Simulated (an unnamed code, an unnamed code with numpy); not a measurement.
# AlN under biaxial strain, [001] free, part 3 of 3

How do the gap, the valleys and the masses of AlN change in a film strained to its substrate, grown along [001]? The cell was relaxed beforehand at this level; its volume lies 2.4 % under that of the starting entry.

unnamed code; DFT r2SCAN, scalar-relativistic, plane waves, PAW; PAW set soft_1.

So far, gap on the ground-state mesh (eV): step 2 (tight relaxation) 5.52; step 10 (band edges, strain -1 %) 5.51; step 12 (band edges, strain +1 %) 5.25; step 14 (band edges, strain -1.5 %) 5.51; step 16 (band edges, strain +1.5 %) 5.13.

## (18) Band edges, strain -2 %

File input.yaml:

```yaml
crystal:
  lattice:
    - [0.0, 1.977922615, 2.0513433264]
    - [1.977922615, 0.0, 2.0513433264]
    - [1.977922615, 1.977922615, 0.0]
  atoms:
    - { symbol: Al, position: [0.5, 0.5, 0.5] }
    - { symbol: "N", position: [0.0, 0.0, 0.0] }
kpoints:
  mp_grid: { grid: [8, 8, 8] }
hamiltonian:
  xc: r2scan
  pseudopotentials: { kind: paw, paw: { folder: soft_1 } }
scf:
  occupations: { method: gaussian, width: 0.01 }
  n_extra_bands: 8
output:
  eigenvalues: true
  eigenstates:
    kpoints:
      - [0.0, 0.5, 0.5]
      - [0.0, 0.502518369, 0.502518369]
      - [0.002518369, 0.5, 0.502518369]
      - [0.002611851, 0.502611851, 0.5]
      - [0.001780756, 0.501780756, 0.503561512]
      - [-0.001780756, 0.501780756, 0.5]
      - [0.001846858, 0.503627614, 0.501780756]
      - [-0.001846858, 0.499933898, 0.501780756]
      [... 151 more points cut here ...]
basis:
  ecutwfc: 600.0
checkpoint:
  read: start.run
  write: ck
  compress: false
  write_wavefunctions: false
  write_every: 100000
```

The run is started by

```
dft run input.yaml --threads 4 --pin off --max-ram 9216MiB --backend cpu --events-out ev --progress --plain --runs-dir out
```

Numbers of over 12 decimals in the logs are rounded to 6 here.

The log of the run:

```text
[...]
Crystal: 2 atoms, lattice volume = 16.050 Å³
Basis set: ecut = 600 eV, 533 PW (Γ), exchange–correlation on 96×96×96 points (64 copies of the dense FFT grid, shifted against one another)
Bands: 12, of which v1, the nominal top of the filled ones, is band 4 counted from 1 (3 counted from 0)
Symmetry: 16 space group operations
[...]
k-points: 59 of 512
[...]
Fermi energy:    14.358275 eV
[...]
--- Band table (eV; the first three rows and the last of 59) ---
  k-point 0: bands = [-7.2151, 11.3549, 11.3549, 11.6056, 18.3135, 24.1096, 24.6371, 24.6371, ... 4 higher]
  k-point 1: bands = [-6.8827, 9.8943, 11.1782, 11.2936, 19.1628, 23.4070, 24.7336, 25.1443, ... 4 higher]
  k-point 2: bands = [-5.9405, 6.9292, 10.7725, 10.7907, 19.3622, 23.8526, 24.5035, 25.2999, ... 4 higher]
  k-point 58: bands = [-3.0824, 3.6020, 8.6630, 8.6630, 17.4858, 17.6346, 26.8896, 30.9231, ... 4 higher]
[key lines of the parts left out:]
SCF converged after 2 iterations
Free energy (F): -928.134525 eV
```

Elapsed: 1.2 s, on 4 threads of Arm Neoverse V1, shared host; peak memory 0.3 GiB.

Principal masses from central differences at 0.008 and 0.03 1/Å; none where several bands meet, where no mass tensor could be fitted or where the gap at the point is too small for a parabola. Band extrema:

| band | point | k1 | k2 | k3 | valleys in the zone | degeneracy | E - E_VBM (eV) | direct gap there (eV) | m1 (m_e) | m2 (m_e) | m3 (m_e) | DOS mass of one valley (m_e) | conductivity mass (m_e) | non-parabolicity (1/eV) |
| --- | --- | --- | --- | --- | --- | --- | --- | --- | --- | --- | --- | --- | --- | --- |
| conduction | X | 0 | 0.5 | 0.5 | 2 | 1 | 5.505 | 8.483 | 0.343 | 0.353 | 0.559 | 0.408 | 0.398 | - |
| conduction | X | 0.5 | 0.5 | 0 | 1 | 1 | 5.88 | 8.823 | 0.341 | 0.341 | 0.613 | 0.414 | 0.4 | - |
| valence | Γ | 0 | 0 | 0 | 1 | 1 | 0 | 6.708 | 0.309 | 0.911 | 0.911 | 0.635 | 0.553 | - |

The gap is 5.505 eV, -19 meV against the first member of the series.

## (19) Cell, strain +2 %

The cell differs from the one that the last finished run ended in (a 2.850 → 2.863 Å, b 2.850 → 2.863 Å, c 2.797 → 2.911 Å, α 60.6 → 59.4°, β 60.6 → 59.4°, γ 58.8 → 61.1°).

input.yaml, the sections that differ from step 18:

```yaml
crystal:
  lattice:
    - [0.0, 2.0586541504, 1.9889520134]
    - [2.0586541504, 0.0, 1.9889520134]
    - [2.0586541504, 2.0586541504, 0.0]
  atoms:
    - { symbol: Al, position: [0.5, 0.5, 0.5] }
    - { symbol: "N", position: [0.0, 0.0, 0.0] }
scf:
  occupations: { method: gaussian, width: 0.02 }
output:
  forces: true
  stress: true
  eigenvalues: true
# kpoints, hamiltonian, basis: as in step 18
# checkpoint: removed
```

The log of the run:

```text
[...]
Crystal: 2 atoms, lattice volume = 16.859 Å³
Basis set: ecut = 600 eV, 535 PW (Γ), exchange–correlation on 96×96×96 points (64 copies of the dense FFT grid, shifted against one another)
Bands: 8, of which v1, the nominal top of the filled ones, is band 4 counted from 1 (3 counted from 0)
Symmetry: 16 space group operations
[...]
k-points: 59 of 512
[...]
Free energy (F): -928.137843 eV
[...]
Internal energy: -928.137843 eV  (E = F + TS)
E sigma→0 (E₀):  -928.137843 eV
Fermi energy:    13.334525 eV
[...]
--- Stress (GPa, compression-positive) ---
       -8.985601       0.000000       0.000000
        0.000000      -8.985601       0.000000
        0.000000       0.000000      -0.002573
  P = ⅓ Tr σ = -5.9913 GPa (-59.913 kbar)
--- Band table (eV; the first three rows and the last of 59) ---
[...]
[key lines of the parts left out:]
SCF converged after 7 iterations
```

The job ended after 0.78 s (4 threads; peak memory 0.32 GiB; 2.4 s of CPU time).

With a free strain of -1.45 %, built into this cell, the stress on the free axis is gone.

## (20) Band edges, strain +2 %

input.yaml, the sections that differ from step 19:

```yaml
scf:
  occupations: { method: gaussian, width: 0.01 }
  n_extra_bands: 8
output:
  eigenvalues: true
  eigenstates:
    kpoints:
      - [0.0, 0.5, 0.5]
      - [0.0, 0.50262116, 0.50262116]
      - [0.00262116, 0.5, 0.50262116]
      - [0.002532412, 0.502532412, 0.5]
      - [0.00185344, 0.50185344, 0.50370688]
      - [-0.00185344, 0.50185344, 0.5]
      - [0.001790686, 0.503644126, 0.50185344]
      - [-0.001790686, 0.500062754, 0.50185344]
      [... 151 more points cut here ...]
checkpoint:
  read: start.run
  write: ck
  compress: false
  write_wavefunctions: false
  write_every: 100000
# crystal, kpoints, hamiltonian, basis: as in step 19
```

The log of the run:

```text
[...]
Crystal: 2 atoms, lattice volume = 16.859 Å³
Basis set: ecut = 600 eV, 535 PW (Γ), exchange–correlation on 96×96×96 points (64 copies of the dense FFT grid, shifted against one another)
Bands: 12, of which v1, the nominal top of the filled ones, is band 4 counted from 1 (3 counted from 0)
Symmetry: 16 space group operations
[...]
k-points: 59 of 512
[...]
Fermi energy:    13.334505 eV
[...]
--- Band table (eV; the first three rows and the last of 59) ---
  k-point 0: bands = [-7.4614, 10.5633, 10.8323, 10.8323, 16.8907, 23.4377, 23.4377, 23.9168, ... 4 higher]
  k-point 1: bands = [-7.1446, 9.2137, 10.5032, 10.6131, 17.7914, 22.5223, 23.8420, 24.2207, ... 4 higher]
  k-point 2: bands = [-6.2495, 6.3488, 10.1372, 10.1396, 18.2176, 22.7079, 23.4405, 24.2259, ... 4 higher]
  k-point 58: bands = [-3.1994, 3.4478, 7.7355, 7.7355, 15.8367, 16.5615, 26.1720, 28.8910, ... 4 higher]
[key lines of the parts left out:]
SCF converged after 2 iterations
Free energy (F): -928.137843 eV
```

The job ended after 1.2 s (4 threads; peak memory 0.3 GiB).

Principal masses from central differences at 0.008 and 0.03 1/Å; none where several bands meet, where no mass tensor could be fitted or where the gap at the point is too small for a parabola. Band extrema:

| band | point | k1 | k2 | k3 | valleys in the zone | degeneracy | E - E_VBM (eV) | direct gap there (eV) | m1 (m_e) | m2 (m_e) | m3 (m_e) | DOS mass of one valley (m_e) | conductivity mass (m_e) | non-parabolicity (1/eV) |
| --- | --- | --- | --- | --- | --- | --- | --- | --- | --- | --- | --- | --- | --- | --- |
| conduction | X | 0 | 0.5 | 0.5 | 2 | 1 | 5.305 | 7.915 | 0.327 | 0.337 | 0.585 | 0.401 | 0.388 | - |
| conduction | X | 0.5 | 0.5 | 0 | 1 | 1 | 5.004 | 8.101 | 0.342 | 0.342 | 0.532 | 0.397 | 0.389 | - |
| valence | Γ | 0 | 0 | 0 | 1 | 2 | 0 | 6.058 | - | - | - | - | - | - |

The gap is 5.004 eV, -520 meV against the first member of the series.

## (21) The series

This step: DFT r2SCAN, scalar-relativistic, plane waves, PAW; PAW set soft_1 (unnamed code with numpy post-processing).

In-plane strain imposed, axis 001 free. Series, by row:

| imposed strain | strain of the first free axis | strain of the second free axis | pressure (GPa) | volume (Å³/atom) | gap (eV) | VBM | CBM | electron conductivity mass (m_e) | hole conductivity mass (m_e) | next valence level below the top (eV) | next conduction valley above the bottom (eV) |
| --- | --- | --- | --- | --- | --- | --- | --- | --- | --- | --- | --- |
| -0.02 | 0.01638 | - | 7.69 | 8.025 | 5.505 | Γ | X (0,0.5,0.5) | 0.398 | 0.553 | - | 0.3749 |
| -0.015 | 0.01204 | - | 5.6 | 8.073 | 5.507 | Γ | X (0,0.5,0.5) | 0.397 | 0.558 | - | 0.2734 |
| -0.01 | 0.00792 | - | 3.61 | 8.122 | 5.51 | Γ | X (0,0.5,0.5) | 0.395 | 0.563 | - | 0.1777 |
| -0.005 | 0.0039 | - | 1.74 | 8.171 | 5.516 | Γ | X (0,0.5,0.5) | 0.394 | - | 0.0649 | 0.0865 |
| 0 | 0 | - | -0.01 | 8.221 | 5.524 | Γ | X (0,-0.5,-0.5) | 0.403 | 1.03 | - | - |
| 0.005 | -0.00381 | - | -1.65 | 8.272 | 5.386 | Γ | X (0.5,0.5,0) | 0.391 | 1.14 | 0.0662 | 0.0822 |
| 0.01 | -0.00746 | - | -3.2 | 8.324 | 5.254 | Γ | X (0.5,0.5,0) | 0.39 | 1.09 | - | 0.1592 |
| 0.015 | -0.01107 | - | -4.64 | 8.376 | 5.127 | Γ | X (0.5,0.5,0) | 0.389 | 1.05 | - | 0.2325 |
| 0.02 | -0.01454 | - | -5.99 | 8.429 | 5.004 | Γ | X (0.5,0.5,0) | 0.389 | 1.02 | - | 0.301 |

## (22) Results

```json
{"strain -2 %": "gap 5.505 eV, electron conductivity mass 0.398 mₑ", "strain -1.5 %": "gap 5.507 eV, electron conductivity mass 0.397 mₑ", "strain -1 %": "gap 5.510 eV, electron conductivity mass 0.395 mₑ", "strain -0.5 %": "gap 5.516 eV, electron conductivity mass 0.394 mₑ", "strain +0 %": "gap 5.524 eV, electron conductivity mass 0.403 mₑ", "strain +0.5 %": "gap 5.386 eV, electron conductivity mass 0.391 mₑ", "strain +1 %": "gap 5.254 eV, electron conductivity mass 0.39 mₑ", "strain +1.5 %": "gap 5.127 eV, electron conductivity mass 0.389 mₑ", "strain +2 %": "gap 5.004 eV, electron conductivity mass 0.389 mₑ"}
```

What this shows: Under compression the gap changes by -9 meV for each per cent of compression (line through 5 points, worst residual 2 meV). Under tension the gap changes by -260 meV for each per cent of tension (line through 5 points, worst residual 5 meV). At small strain the free axis responds with -0.77 times the imposed strain, which is −2C12/C11 in a cubic crystal. The strain splits the valence top: the next level lies 65 meV below it at -0.5 % and 66 meV below it at +0.5 %. Without spin–orbit coupling, spacings that are not well above its splitting, and the hole masses, are not those of the real crystal. The structure type is kept, and no dislocations or phase changes relieve the strain. Valleys keep the names that they have in the unstrained crystal. The electron mass in the table averages three directions; which valleys are lowest decides the masses in and across the plane. Masses in the series are curvatures where the edge is a single band and thermal averages where it is degenerate or crowded, so they are not all alike in kind. Semilocal functionals usually give gaps that are too small, and light masses that are too light along with them. Principal masses come from a fit over all directions and scatter against single directions by up to about 15 % where the bands are not parabolic. The PAW files were made for PBE, whichever functional acts on the valence electrons.

[Launcher and loader lines and one remark on files are left out of these logs.]

[Logs are printed without paths, hosts, clocks, repeated set-up lines and the standing remarks that a program may print on its own settings, such as how far it seeks lower states.]

[Hosts, paths, dates, database ids (printed as entryN), source tags and the programs' standing remarks are cut or masked in the printed files.]
